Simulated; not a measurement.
## Bi (R-3m, 2 atoms in the cell): pressure against volume, fitted and tested on a withheld row

The database entry behind the starting cell lists a temperature near 78 K, so it need not match the best structure at ambient conditions.

System: Bi (R-3m, 2 atoms in the cell), 2 Bi in the cell. From the study “Bi (R-3m, 2 atoms in the cell): zone-centre modes under pressure”.

Method: DFT LDA, scalar-relativistic, plane waves, PAW; PAW set soft_1. Settings shared by all rows: cutoff 420 eV, 12×12×12 k-mesh. Spin-orbit coupling is left out, which can matter for the heavy elements here. The PAW files were made for PBE; the program adapts parts of them to the functional of the run, but their partial waves stay those of PBE, an approximation that was not tested in this session. Only the zone centre was solved, so an instability at another wavevector cannot show here.

Each row is one cell with its response, relaxed at fixed volume as far as symmetry leaves anything free; energies are extrapolated to zero smearing, and E0 is that at rest; shape and atoms are relaxed in each cell where symmetry leaves them free; all runs use 12×12×12 k points and Methfessel-Paxton smearing of 0.2 eV.

Computed values, one withheld:

```csv
volume (Å³/atom),pressure (GPa)
30.171,?
30.841,4.553
31.512,3.175
32.182,1.967
32.852,0.916
33.188,0.439
33.523,0.001
34.193,-0.780
34.864,-1.442
35.534,-2.002
```

Q: Choose a law, fit it, and give the withheld pressure (volume = 30.171 Å³/atom).

**Law.** The bulk modulus is B = −dP/d ln V, and it changes with volume, so the pressure is fitted as a parabola in u = ln(V/33.188). In symbols, P = c0 + c1 u + c2 u², with pressure in GPa.

**Fit.** Least squares on 9 rows gives c0 = 0.44016, c1 = -45.4365 and c2 = 143.696.

```csv
volume (Å³/atom),u,computed,fit,computed − fit
30.841,-0.073343,4.553,4.5456,0.0074
31.512,-0.05182,3.175,3.1805,-0.0055
32.182,-0.030781,1.967,1.9749,-0.0079
32.852,-0.010176,0.916,0.9174,-0.0014
33.188,0,0.439,0.4402,-0.0012
33.523,0.010043,0.001,-0.0017,0.0027
34.193,0.029833,-0.780,-0.7874,0.0074
34.864,0.049266,-1.442,-1.4496,0.0076
35.534,0.068302,-2.002,-1.9929,-0.0091
```

At V = 33.188, where u = 0, the slope gives B = −dP/d ln V = 45.4 GPa. The fit crosses zero pressure at u = 0.01, V = 33.52 Å³/atom.

**Prediction.** At volume = 30.171 Å³/atom, u = -0.095307, so the law predicts 6.0758 GPa. The computed value is 6.118 GPa, 0.0422 above the prediction (0.7 % of it). The row lies beyond the fitted rows, so this is an extrapolation. The miss is 6.7 times the rms residual of the fit, 0.0063.

Measured cost of this study's runs, whether or not they are used above (LDA, Bi, 2 atoms, k-mesh 12×12×12, cutoff 420 eV), all on 4 threads of Arm Neoverse V2, shared host:

| run | runs | wall time |
| --- | --- | --- |
| cell relaxation | 11 | 11 to 16 s each |
| DFPT phonons | 10 | 26 to 32 s each |

[Logs are printed without paths, hosts, clocks, repeated set-up lines and the standing remarks that a program may print on its own settings, such as how far it seeks lower states.]

[Hosts, paths, dates, database ids (printed as entryN), source tags and the programs' standing remarks are cut or masked in the printed files.]
